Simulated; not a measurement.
# Pb_Ga (−1) in a 54-atom cell of GaN (F-43m), part 2 of 2

Aim: the structure, spin and electronic states of Pb_Ga in GaN (F-43m) with charge −1. The model is a cell of 54 host atoms with 1 Ga taken out and 1 Pb put in.

Plane-wave PAW DFT, r2SCAN; relaxation and single points of a defect supercell at fixed charge in a uniform background.

So far: The structure; Geometry, r2SCAN.

**3. Single point**

Level of this step: plane-wave PAW DFT, r2SCAN; single point of a charged defect supercell on the structure relaxed with r2SCAN; PAW set soft_1.

This run also reports how far each state near the gap is spread, and the spin density at the nuclei.

File qm1_M2.point/input.yaml:

```yaml
crystal:
  checkpoint: "../qm1_M2.relax.run"
  host: checkpoint
total_charge: -1
basis:
  ecutwfc: 500
  xc_grid: 2
hamiltonian:
  xc: r2scan
  pseudopotentials: { kind: paw, paw: { folder: soft_1 } }
kpoints:
  mp_grid: { grid: [2, 2, 2], shift: [0.5, 0.5, 0.5] }
magnetization:
  spin_polarized: true
  initial_magnetization: 2
  spin_locking: { lock_magnetization: hard }
scf:
  occupations: { method: fixed }
  max_iter: 100
output:
  forces: true
  eigenvalues: true
  charged_corrections:
    epsilon: 6.0
    static_epsilon: 10.56
    defect_position: [0.333333, 0.666667, 0.666667]
  eigenstates: { localisation: true }
  populations: true
  efg: {}
checkpoint:
  read: "../qm1_M2.relax.run"
  write: "../qm1_M2.point.run"
  compress: false
  write_wavefunctions: false
  write_every: 100000
```

On the command line:

```console
$ dft run input.yaml --threads 4 --pin off --max-ram 15073MiB --backend cpu --events-out ev --progress --plain --runs-dir out
```

Numbers of over 12 decimals in the logs are rounded to 6 here.

Output:

```text
[...]
crystal.checkpoint: the structure is that of <dir>, a `relax` run, at its step 7: its result, under r2scan at a charge of -1 e; 54 atoms read, 0 with a starting moment; crystal.structure_sha256 for this input is
Pb: output.efg is read without spin–orbit coupling, which moves field gradients at and beside such atoms by some per cent and up to a factor of two; PAW files take it under magnetization.noncollinear and magnetization.spin_orbit
[...]
Crystal: 54 atoms, lattice volume = 614.353 Å³
Basis set: ecut = 500 eV, 15593 PW (Γ), exchange–correlation on 144×144×144 points (8 copies of the dense FFT grid, shifted against one another)
Bands: 299, of which v1, the nominal top of the filled ones, is band 244 counted from 1 (243 counted from 0)
Symmetry: 1 space group operations
[...]
k-points: 4 of 8 (time reversal used)
[...]
Stability of the state it starts from, as read at its close in the collinear treatment: not read, because the mixer in use, unlike msr1, does not test its closes by its own steps (another_mixer); its run was given moments
Starting moments: Σ|m| = 2 μB on 54 of 54 sites; this step starts from the density that it was given
[...]
SCF iter   1: F=—  HF=-120876.420014 eV  |F-HF|=—  |Δ(HF+E_count)|=         —  Δρ=8.48e-7 (↑8.22e-7 ↓8.48e-7)  dr2=1.58e-8  dr2_τ=8.07e-11  dr2_m=2.10e-11  M=2.000 μB ∫|m|=2.191 μB  β_m=1.20  ethr=1.02e-11  ⟨swp⟩=3.0  Hψ=5886  notcnv=0
[...]
SCF iter   2: F=-120876.420014 eV  HF=-120876.420014 eV  |F-HF|=7.47e-9  |Δ(HF+E_count)|=   6.45e-9  Δρ=6.21e-7 (↑6.21e-7 ↓6.18e-7)  dr2=9.44e-9  dr2_τ=4.77e-11  dr2_m=1.08e-12  M=2.000 μB ∫|m|=2.191 μB  ethr=3.23e-12  ⟨swp⟩=2.0  Hψ=4376  notcnv=0
SCF 1 converged in 2 iterations: F = -120876.420014 eV  dr2 = 9.44e-9
[...]
this state was not tested for a lower state beside it, because the mixer in use, unlike msr1, does not test its closes by its own steps (another_mixer; see scf.mixing.algorithm and scf.lower_state_search)
SCF converged after 2 iterations
Magnetization: 2.0000 μB (245.0000 up, 243.0000 down)
Absolute magnetization: 2.1195 μB (∫|ρ↑−ρ↓|, with the PAW one-centre terms)
[...]
Per-site moments (μB) at R_I (Å): [(0.00390126, 0.802957), (0.018020, 0.803293), (0.00364373, 0.803516), [... 51 left out ...]
Free energy (F): -120876.420014 eV
[...]
Internal energy: -120876.420014 eV  (E = F + TS)
E sigma→0 (E₀):  -120876.420014 eV
Fermi energy:    12.895222 (↑ 13.520207, ↓ 9.780326) eV
[...]
--- Forces (eV/Å), atoms counted from 1 ---
  atom   1  Ga    -0.00319340    -0.00083825    -0.00114122
  atom   2  N     -0.00022722     0.00089521    -0.00022038
  [... 2 atoms left out ...]
  atom   5  Ga    -0.00111496     0.00230832     0.00025408
  [... 7 atoms left out ...]
  atom  13  Ga    -0.00127008     0.00066153     0.00056272
  [... 4 atoms left out ...]
  atom  18  N     -0.00248768    -0.00092034     0.00083386
  [... 2 atoms left out ...]
  atom  21  Ga     0.00208052    -0.00128171     0.00091846
  [... 8 atoms left out ...]
  atom  30  N     -0.00373949    -0.00015218    -0.00219012
  [... 2 atoms left out ...]
  atom  33  Ga    -0.00041404    -0.00153364     0.00078998
  atom  34  N      0.00013387     0.00017220    -0.00209852
  atom  35  Pb     0.00636382     0.00283710    -0.00116123
  atom  36  N      0.00022924    -0.00231813     0.00023965
  [... 14 atoms left out ...]
  atom  51  Ga    -0.00056081     0.00077345     0.00092663
  [... 3 atoms left out ...]
  max |Σ_I F_I| component: 6.00e-3 eV/Å
--- PAW observables at the nuclei: V_zz in 10²¹ V/m², potentials from the cell's mean, atoms counted from 1 ---
  [... 8 lines on atoms farther from the defect left out ...]
  atom   5  Ga V_zz =    -2.148546   η = 0.5718   by run symmetry: allowed
            electrostatic potential = -4135.795320 V   contact ρ = 191346.021668 e/Å³   contact ρ_s (e/Å³): all electrons +0.425464, valence +0.418446
  [... 14 lines on atoms farther from the defect left out ...]
  atom  13  Ga V_zz =    -2.149474   η = 0.5721   by run symmetry: allowed
[...]
atom  18  N  V_zz =    -0.648518   η = 0.2849   by run symmetry: allowed
[...]
atom  21  Ga V_zz =    -2.153426   η = 0.5722   by run symmetry: allowed
[...]
atom  30  N  V_zz =    -0.647840   η = 0.2862   by run symmetry: allowed
[...]
atom  33  Ga V_zz =    -2.191792   η = 0.6377   by run symmetry: allowed
[...]
atom  34  N  V_zz =    -0.650975   η = 0.2851   by run symmetry: allowed
[...]
atom  35  Pb V_zz =    +1.442040   η = 0.0276   by run symmetry: allowed
[...]
atom  36  N  V_zz =    -0.735609   η = 0.0005   by run symmetry: allowed
[...]
atom  51  Ga V_zz =    -2.155388   η = 0.5678   by run symmetry: allowed
[...]
--- Charged-cell corrections in eV (Makov–Payne, q = -1.000 e, ε = 6.000 of the electrons, 10.560 with the ions) ---
[...]
E_corr1          = +0.407697  (monopole, q²α_M/2εL)
  F Makov-Payne    = n/a  (the rows are of the electrons' constant alone; dft place-levels tells what screens the charge)
[...]
--- Band table (eV; the first three rows and the last of 8) ---
[...]
[... further k-points left out ...]
--- Löwdin populations: 54 sites ---
  site symbol       q [e]    m [muB]
     0     Ga     12.1919     0.0242
     1      N      5.8175     0.0223
  [... 2 atoms left out ...]
     4     Ga     12.1980     0.0163
  [... 7 atoms left out ...]
    12     Ga     12.1980     0.0163
  [... 4 atoms left out ...]
    17      N      5.8291     0.2141
  [... 2 atoms left out ...]
    20     Ga     12.1980     0.0163
  [... 8 atoms left out ...]
    29      N      5.8291     0.2137
  [... 2 atoms left out ...]
    32     Ga     12.1957     0.0128
    33      N      5.8291     0.2147
    34     Pb     12.9753     0.2161
    35      N      5.8250     0.2471
  [... 14 atoms left out ...]
    50     Ga     12.1980     0.0163
  [... 3 atoms left out ...]
  spilling = 0.001882 (of n_electrons = 488.000000)
```

Elapsed: 2 min, on 4 threads of Arm Neoverse V1, shared host; peak memory 4.8 GiB; 7.5 min of CPU time.

States next to the filling edge at the first k-point, on the run's own zero (eigenstates.tsv). The participation number counts the atoms that a state is spread over, of 54; bands count from 0.

```tsv
spin	band	energy (eV)	occupation	participation	largest share on	share
down	237	9.102	1.00	29.2	N16	0.07
down	238	9.103	1.00	28.8	N36	0.06
down	239	9.325	1.00	27.7	N30	0.09
down	240	9.326	1.00	27.7	N34	0.08
down	241	9.780	1.00	25.4	N30	0.10
down	242	9.780	1.00	25.3	N34	0.09
down	243	12.270	0.00	20.9	Pb35	0.11
down	244	13.179	0.00	23.0	Pb35	0.12
down	245	14.201	0.00	47.0	Pb35	0.05
down	246	14.322	0.00	45.6	Pb35	0.06
down	247	14.323	0.00	45.7	Pb35	0.06
up	239	9.210	1.00	33.5	N30	0.06
up	240	9.210	1.00	33.5	N50	0.06
up	241	9.661	1.00	34.2	N20	0.05
up	242	9.661	1.00	34.1	N50	0.05
up	243	11.630	1.00	9.8	Pb35	0.18
up	244	12.876	1.00	45.8	Pb35	0.06
up	245	14.040	0.00	40.6	Pb35	0.08
up	246	14.142	0.00	33.5	Pb35	0.10
up	247	14.143	0.00	33.6	Pb35	0.10
up	248	14.423	0.00	49.1	Ga9	0.03
up	249	14.676	0.00	45.4	Pb35	0.05
```

Under r2SCAN at the first k-point of a 2×2×2 shifted mesh, the highest filled state is spin up, spread over 46 of 54 atoms, and the lowest empty one, 0.61 eV below it, is spin down, spread over 21 of 54 atoms.

Löwdin populations of the atoms near the centre, and their excess over far atoms of the same element, which can also hold differences between inequivalent host sites (the log counts sites from 0):

```tsv
atom	distance from the centre (Å)	electrons	excess
Pb35	0.03	12.975	-
N34	2.21	5.829	0.010
N18	2.21	5.829	0.010
N30	2.22	5.829	0.010
N36	2.26	5.825	0.006
Ga21	3.21	12.198	0.013
Ga5	3.21	12.198	0.013
Ga51	3.22	12.198	0.013
```

The largest moments in the atoms' spheres: N36 0.20, N34 0.18, N18 0.18, N30 0.18, Pb35 0.09, N40 0.02 μB.

Contact couplings A = (2/3) μ0 ge μB gN μN ρs / (2S h), for each element's most abundant magnetic isotope:

```tsv
atom	isotope	distance from the centre (Å)	contact spin density (e/Å³)	A (MHz)
Pb35	207Pb	0.03	174	12254.8
Ga9	69Ga	5.50	1.11	88.8
Ga45	69Ga	4.50	0.905	72.1
Ga3	69Ga	4.49	0.905	72.1
Ga7	69Ga	4.50	0.904	72.1
Ga43	69Ga	4.51	0.881	70.2
Ga39	69Ga	4.50	0.881	70.2
Ga1	69Ga	4.50	0.881	70.2
Ga15	69Ga	5.51	0.860	68.5
Ga27	69Ga	5.50	0.859	68.5
```

From the caveats of place-levels on the r2SCAN run of this state at a 2×2×2 shifted mesh, each cut to its opening words:

- charge −1 (2 μB): it parts from the run at its places by a charge that spreads by about 2.8 Å along one vector (1.3 Å or more is wide), by its potential at epsilon 6, taken for [...]
- charge −1 (2 μB): its alignment with the host at atomic sites is doubtful: the mean over the far sites moves by +0.1151 eV from their farther parts to their nearer, more than [...]
- charge −1 (2 μB): its moments are held at its close (magnetization.spin_locking), by a field of 0.348 eV a Bohr magneton, and its energy and levels are of the state that this [...]
- charge −1 (2 μB): flagged: stability check not made

**4. Summary of results**

* charge: −1
* total moment: 2.00 μB, locked in the input
* energy over the lowest state of this charge, uncorrected: 0.87 eV
* energy gained in the first finished relaxation of this state as set up: 3.97 eV, from the randomly displaced start
* largest displacement from the ideal sites: 0.31 Å
* neighbours of Pb35: N 2.23, N 2.23, N 2.23, N 2.23, Ga 3.20, Ga 3.20, Ga 3.21, Ga 3.22, Ga 3.22, Ga 3.22, Ga 3.22, Ga 3.22, Ga 3.22, Ga 3.25 Å
* move of Pb35 off its site: 0.03 Å
* highest filled state at the first k-point: spin up, spread over 46 of 54 atoms
* lowest empty state at the first k-point: 0.61 eV below it, spin down, spread over 21 of 54 atoms
* largest moment in an atom's sphere: 0.20 μB on N36

At charge −1 the cell relaxes by 3.97 eV from its start (a figure that depends in part on that start) in its first finished relaxation; after the last one (r2SCAN) atoms stand up to 0.31 Å from the ideal sites; at the first k-point the highest filled state is spread over 46 of 54 atoms and the lowest empty one lies 0.61 eV below it. place-levels (r2SCAN) holds charge −1 at 0 μB (lowest) and 2 μB (0.83 eV over the lowest), and puts (0/−1) at 2.17 eV (with band filling) (no change of the lowest state) above the valence top, with a gap of 2.17 eV. Another run of this charge, with another spin or start, lies 0.87 eV lower under r2SCAN at a 2×2×2 shifted mesh, so this is not the ground state. The energy fell by 3.969 eV from the randomly displaced start; against the sites as typed, N36 ends farthest off, by 0.31 Å, once the mean shift is taken out. Under r2SCAN the spin or a carrier reads as spread out; as far as it is, those hyperfine couplings shrink as the cell grows and aren't those of a centre alone. Limits: r2SCAN makes the gap too small and tends to spread out bound carriers; spin–orbit coupling, which can matter with heavy atoms, is left out.

[Logs are printed without paths, hosts, clocks, repeated set-up lines and the standing remarks that a program may print on its own settings, such as how far it seeks lower states.]

[Hosts, paths, dates, database ids (printed as entryN), source tags and the programs' standing remarks are cut or masked in the printed files.]

[A defect's name tells the site on which it was built; relaxed atoms can leave that site.]

[For some hosts the program warned that the k-mesh of the response run may be too coarse for force constants and the static dielectric constant; such warnings are not shown here.]
